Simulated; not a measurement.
# Elastic response of Priceite (P2_1/c), Ca2B5H7O13 (108 atoms), part 3 of 3

How stiff is Priceite (P2_1/c), Ca2B5H7O13 (108 atoms), and how do its levels respond to strain?

Kohn-Sham DFT, PBE+D4, PAW (set soft_2), plane waves.

So far. Step 10 (Stretched by 1 % along x): The relaxation converged after 4 steps, 0.0685 eV below its start, with a largest force component of 0.027 eV/Å. Step 10 (Stretched by 1 % along x): Stretched by 1 % along x: the energy stands 0.0192 eV above that of the reference, at a pressure of -0.290 GPa.

### 11. Compressed by 1 % along x

The relaxed cell is strained along x alone, which gives the stiffness along x and its coupling to y and z.

File input.yaml:

```yaml
crystal:
  lattice:
    - [11.46616, -0.00045, -0.00791]
    - [-0.00027, 6.97064, 4.0e-05]
    - [-4.30565, 0.00023, 11.5533]
  atoms:
    [... the 108 atom lines of step 4 ...]
kpoints:
  mp_grid: { grid: [1, 2, 1] }
hamiltonian:
  xc: pbe
  dispersion: d4
scf:
  occupations: { method: fixed }
output:
  forces: true
  eigenvalues: true
  stress: true
relax:
  f_tol: 0.05
  max_steps: 70
```

Command:

```
$ dft run input.yaml --threads 4 --pin off --max-ram 8192MiB --backend cpu --events-out ev --progress --plain --runs-dir out
```

Numbers of over 12 decimals in the logs are rounded to 6 here.

The log of the run:

```text
[...]
Crystal: 108 atoms, lattice volume = 923.177 Å³
Basis set: ecut = 420 eV, 18077 PW (Γ), exchange–correlation on 160×96×180 points (8 copies of the dense FFT grid, shifted against one another)
Bands: 348, of which v1, the nominal top of the filled ones, is band 240 counted from 1 (239 counted from 0)
Symmetry: 1 space group operations
[...]
k-points: 2
[...]
SCF iter   1: F=—  HF=-47707.842993 eV  |F-HF|=—  |Δ(HF+E_count)|=         —  Δρ=3.50e-3  dr2=1.05e-1  ethr=1.77e-3  ⟨swp⟩=6.0  Hψ=2377  notcnv=0  defer=208
[...]
SCF iter   5: F=—  HF=-47707.821666 eV  |F-HF|=—  |Δ(HF+E_count)|=   7.80e-5  Δρ=1.02e-4  dr2=7.04e-5  ethr=5.93e-8  ⟨swp⟩=2.5  Hψ=952  notcnv=0  defer=212
SCF iter   6: F=-47707.821671 eV  HF=-47707.821669 eV  |F-HF|=1.63e-6  |Δ(HF+E_count)|=   2.61e-6  Δρ=2.45e-5  dr2=4.07e-6  ethr=1.30e-8  ⟨swp⟩=18.0  Hψ=5607  notcnv=0
SCF 1 converged in 6 iterations: F = -47707.821671 eV  dr2 = 4.07e-6
[...]
relax step   1: F+E_penalty+E_count = -47707.82167072 eV  Δ(F+E_penalty+E_count) = +0.000e0 eV  max|allowed force component| = 3.269e-1 eV/Å  Δτ_max = 0.0000 Å  (6 SCF iters, dr2 threshold 6.25e-5 eV, accepted)
[...]
relax step   2: F+E_penalty+E_count = -47707.87675451 eV  Δ(F+E_penalty+E_count) = -5.508e-2 eV  max|allowed force component| = 1.146e-1 eV/Å  Δτ_max = 0.0323 Å  (6 SCF iters, dr2 threshold 6.68e-6 eV, accepted)
[...]
relax step   3: F+E_penalty+E_count = -47707.88799802 eV  Δ(F+E_penalty+E_count) = -1.124e-2 eV  max|allowed force component| = 6.750e-2 eV/Å  Δτ_max = 0.0248 Å  (8 SCF iters, accepted)
relax step   4: F+E_penalty+E_count = -47707.88775957 eV  Δ(F+E_penalty+E_count) = +2.385e-4 eV  max|allowed force component| = 3.684e-2 eV/Å  Δτ_max = 0.0237 Å  (8 SCF iters, rejected (line search))
[...]
relax step   5: F+E_penalty+E_count = -47707.89081793 eV  Δ(F+E_penalty+E_count) = -2.820e-3 eV  max|allowed force component| = 1.288e-2 eV/Å  Δτ_max = 0.0114 Å  (8 SCF iters, accepted)
[...]
SCF converged after 8 iterations
Free energy (F): -47707.890818 eV
[...]
Internal energy: -47707.890818 eV  (E = F + TS)
E sigma→0 (E₀):  -47707.890818 eV
Fermi energy:    3.740286 eV
[...]
Σ components = -47707.890818   (vs F -47707.890818, Δ=0.00e0)
--- Forces (eV/Å), atoms counted from 1 ---
  atom   1  Ca    -0.00280907     0.00118793     0.00379124
  atom   2  Ca     0.00285173     0.00114119    -0.00380762
  atom   3  Ca     0.00275134    -0.00124217    -0.00385702
  atom   4  Ca    -0.00274698    -0.00121420     0.00382156
[...]
atom 108  O     -0.00239932     0.00876763    -0.00145448
  max |Σ_I F_I| component: 3.26e-6 eV/Å
--- Stress (GPa, compression-positive) ---
        0.649446       0.001173       0.064078
        0.001173       0.137523      -0.001509
        0.064082      -0.001509       0.250502
  P = ⅓ Tr σ = 0.3458 GPa (3.458 kbar)
--- Band table (eV) ---
[...]
--- Relaxed structure (5 steps of the walk, 4 accepted, 0 SCFs on fresh bases) ---
  F+E_penalty+E_count = -47707.89081793 eV   max|allowed force component| = 1.288e-2 eV/Å
  atoms:
    - { symbol: Ca, position: [0.00871144, 0.759295, 0.579915] }
    - { symbol: Ca, position: [0.991489, 0.259288, 0.920341] }
    - { symbol: Ca, position: [0.991485, 0.240566, 0.420339] }
    - { symbol: Ca, position: [0.0086978, 0.740563, 0.079919] }
[...]
- { symbol: O, position: [0.332985, 0.061373, 0.215500] }
```

Elapsed: 79 s, on 4 threads of Intel Xeon Platinum 8488C (Sapphire Rapids), shared host; peak memory 3.1 GiB.

The relaxation converged after 5 steps, 0.0691 eV below its start, with a largest force component of 0.013 eV/Å.

Compressed by 1 % along x: the energy stands 0.0249 eV above that of the reference, at a pressure of 0.346 GPa.

### 12. Sheared by 2 % in xy

A shear of the relaxed cell gives the modulus that volume changes can't reach.

input.yaml, the sections that differ from step 11:

```yaml
crystal:
  lattice:
    - [11.58198, 0.11537, -0.00791]
    - [0.06944, 6.97064, 4.0e-05]
    - [-4.34914, -0.04326, 11.5533]
  atoms:
    [... the 108 atom lines of step 4 ...]
# kpoints, hamiltonian, scf, output, relax: as in step 11
```

The log of the run:

```text
[...]
Crystal: 108 atoms, lattice volume = 932.410 Å³
Basis set: ecut = 420 eV, 18259 PW (Γ), exchange–correlation on 160×96×180 points (8 copies of the dense FFT grid, shifted against one another)
Bands: 348, of which v1, the nominal top of the filled ones, is band 240 counted from 1 (239 counted from 0)
Symmetry: 1 space group operations
[...]
k-points: 2
[...]
SCF iter   1: F=—  HF=-47707.833353 eV  |F-HF|=—  |Δ(HF+E_count)|=         —  Δρ=3.45e-3  dr2=1.03e-1  ethr=1.77e-3  ⟨swp⟩=6.0  Hψ=2377  notcnv=0  defer=208
[...]
SCF iter   6: F=-47707.814554 eV  HF=-47707.814552 eV  |F-HF|=1.75e-6  |Δ(HF+E_count)|=   8.04e-7  Δρ=2.42e-5  dr2=4.01e-6  ethr=1.30e-8  ⟨swp⟩=18.5  Hψ=5668  notcnv=0
SCF 1 converged in 6 iterations: F = -47707.814554 eV  dr2 = 4.01e-6
[...]
relax step   1: F+E_penalty+E_count = -47707.81455378 eV  Δ(F+E_penalty+E_count) = +0.000e0 eV  max|allowed force component| = 4.438e-1 eV/Å  Δτ_max = 0.0000 Å  (6 SCF iters, dr2 threshold 6.25e-5 eV, accepted)
[...]
relax step   2: F+E_penalty+E_count = -47707.87664104 eV  Δ(F+E_penalty+E_count) = -6.209e-2 eV  max|allowed force component| = 1.736e-1 eV/Å  Δτ_max = 0.0415 Å  (6 SCF iters, dr2 threshold 1.23e-5 eV, accepted)
[...]
relax step   3: F+E_penalty+E_count = -47707.86785567 eV  Δ(F+E_penalty+E_count) = +8.785e-3 eV  max|allowed force component| = 1.685e-1 eV/Å  Δτ_max = 0.0701 Å  (8 SCF iters, rejected (line search))
relax step   4: F+E_penalty+E_count = -47707.88817947 eV  Δ(F+E_penalty+E_count) = -1.154e-2 eV  max|allowed force component| = 5.307e-2 eV/Å  Δτ_max = 0.0339 Å  (8 SCF iters, accepted)
[...]
relax step   5: F+E_penalty+E_count = -47707.88969148 eV  Δ(F+E_penalty+E_count) = -1.512e-3 eV  max|allowed force component| = 3.062e-2 eV/Å  Δτ_max = 0.0292 Å  (8 SCF iters, accepted)
[...]
SCF converged after 8 iterations
Free energy (F): -47707.889691 eV
[...]
Internal energy: -47707.889691 eV  (E = F + TS)
E sigma→0 (E₀):  -47707.889691 eV
Fermi energy:    3.654179 eV
[...]
--- Forces (eV/Å), atoms counted from 1 ---
  atom   1  Ca     0.00542795     0.00545555    -0.00489299
  atom   2  Ca     0.00543068    -0.00110696    -0.00112595
  atom   3  Ca    -0.00577916    -0.00551451     0.00513637
  atom   4  Ca    -0.00579988     0.00083423     0.00099147
  atom   5  Ca    -0.02826802    -0.01012155    -0.00723268
  atom   6  Ca    -0.01828856     0.00480446    -0.00237382
  atom   7  Ca     0.03062203     0.01066147     0.00772046
  atom   8  Ca     0.02087664    -0.00544013     0.00380009
  atom   9  B     -0.00287113     0.00092607    -0.01423309
  atom  10  B     -0.00090208    -0.00192630    -0.01033257
  atom  11  B      0.00316606     0.00021904     0.01308249
  atom  12  B      0.00045841     0.00079540     0.01009528
  atom  13  B      0.00471195     0.00002241    -0.00277070
  atom  14  B      0.00442754     0.00063193    -0.00492058
[...]
atom 107  O     -0.00412202    -0.00322119    -0.00390322
  atom 108  O     -0.00197688     0.00442612    -0.00948309
  max |Σ_I F_I| component: 1.12e-5 eV/Å
--- Stress (GPa, compression-positive) ---
        0.025883      -0.340286      -0.021011
       -0.340286      -0.027854       0.197182
       -0.021008       0.197180       0.005032
  P = ⅓ Tr σ = 0.0010 GPa (0.010 kbar)
--- Band table (eV) ---
[...]
--- Relaxed structure (5 steps of the walk, 4 accepted, 0 SCFs on fresh bases) ---
  F+E_penalty+E_count = -47707.88969148 eV   max|allowed force component| = 3.062e-2 eV/Å
  atoms:
    - { symbol: Ca, position: [0.00778787, 0.758141, 0.579861] }
    - { symbol: Ca, position: [0.990989, 0.260054, 0.919923] }
    - { symbol: Ca, position: [0.992410, 0.241709, 0.420395] }
    - { symbol: Ca, position: [0.0091981, 0.739818, 0.080343] }
[...]
- { symbol: O, position: [0.330764, 0.054893, 0.216222] }
```

It took 78 s on 4 threads; peak memory 3.1 GiB; 5 min of CPU time.

The relaxation converged after 5 steps, 0.0751 eV below its start, with a largest force component of 0.031 eV/Å.

Sheared by 2 % in xy: the energy stands 0.0260 eV above that of the reference, at a pressure of 0.00102 GPa.

### 13. Pressure against volume

Atoms are relaxed at each volume, in the scaled cell.

| volume change (%) | volume (Å³/atom) | energy change (meV/atom) | pressure (GPa) | largest move on relaxing (Å) | bonds | gap (eV) |
| --- | --- | --- | --- | --- | --- | --- |
| -10 | 7.771 | 20.26 | 8.95 | 0.20 | 168 | 6.44 |
| -6 | 8.116 | 6.52 | 4.33 | 0.13 | 168 | 6.17 |
| -3 | 8.375 | 1.54 | 1.90 | 0.07 | 168 | 5.96 |
| +0 | 8.634 | 0.00 | -0.02 | - | 168 | 5.74 |
| +3 | 8.893 | 1.34 | -1.48 | 0.07 | 168 | 5.52 |
| +6 | 9.152 | 4.77 | -2.72 | 0.16 | 168 | 5.31 |

### 14. Uniaxial strain and shear

Stress (GPa, compression positive) less that of the relaxed cell, atoms relaxed:

| strain | xx | yy | zz | xy | energy change (meV/atom) |
| --- | --- | --- | --- | --- | --- |
| stretched by 1 % along x | -0.449 | -0.143 | -0.222 | -0.001 | 0.18 |
| compressed by 1 % along x | 0.655 | 0.174 | 0.266 | 0.001 | 0.23 |
| sheared by 2 % in xy | 0.032 | 0.008 | 0.020 | -0.340 | 0.24 |

### 15. Outcome

The bulk modulus, from the slope of pressure against ln V over the three points nearest the relaxed volume, is 56.5 GPa; a quadratic over all points gives a pressure derivative of about 8.7. The gap goes from 6.44 eV at the smallest volume to 5.31 eV at the largest, -6.9 eV per unit of ln V by a straight line, on the run's k-points. Stretch and compression disagree (xx stress changes of -0.45 and 0.66 GPa), so C11 is only a mean of unlike responses. In the Cartesian axes of the cell, finite differences give C11 = 55.2, C12 = 15.8, C13 = 24.4 and C66 = 17.0 GPa (the shear of 2 % is the engineering strain, εxy = 0.01).

Caveats: Strains are finite and relaxations stop at the force tolerance of the input, which can leave moduli too stiff; they are those of a static cell at zero temperature. Volumes are changed with the cell's shape held, so in an anisotropic solid the modulus lies over the one under free hydrostatic load. The program notes that the SCF threshold of the relaxations is loose for the stress. The relaxed geometry lies near a switch of the dispersion model's C6 values, so it may be an artefact of their interpolation.

The DFT runs together took 18 min of wall time.

[Logs are printed without paths, hosts, clocks, repeated set-up lines and the standing remarks that a program may print on its own settings, such as how far it seeks lower states.]

[Hosts, paths, dates, database ids (printed as entryN), source tags and the programs' standing remarks are cut or masked in the printed files.]
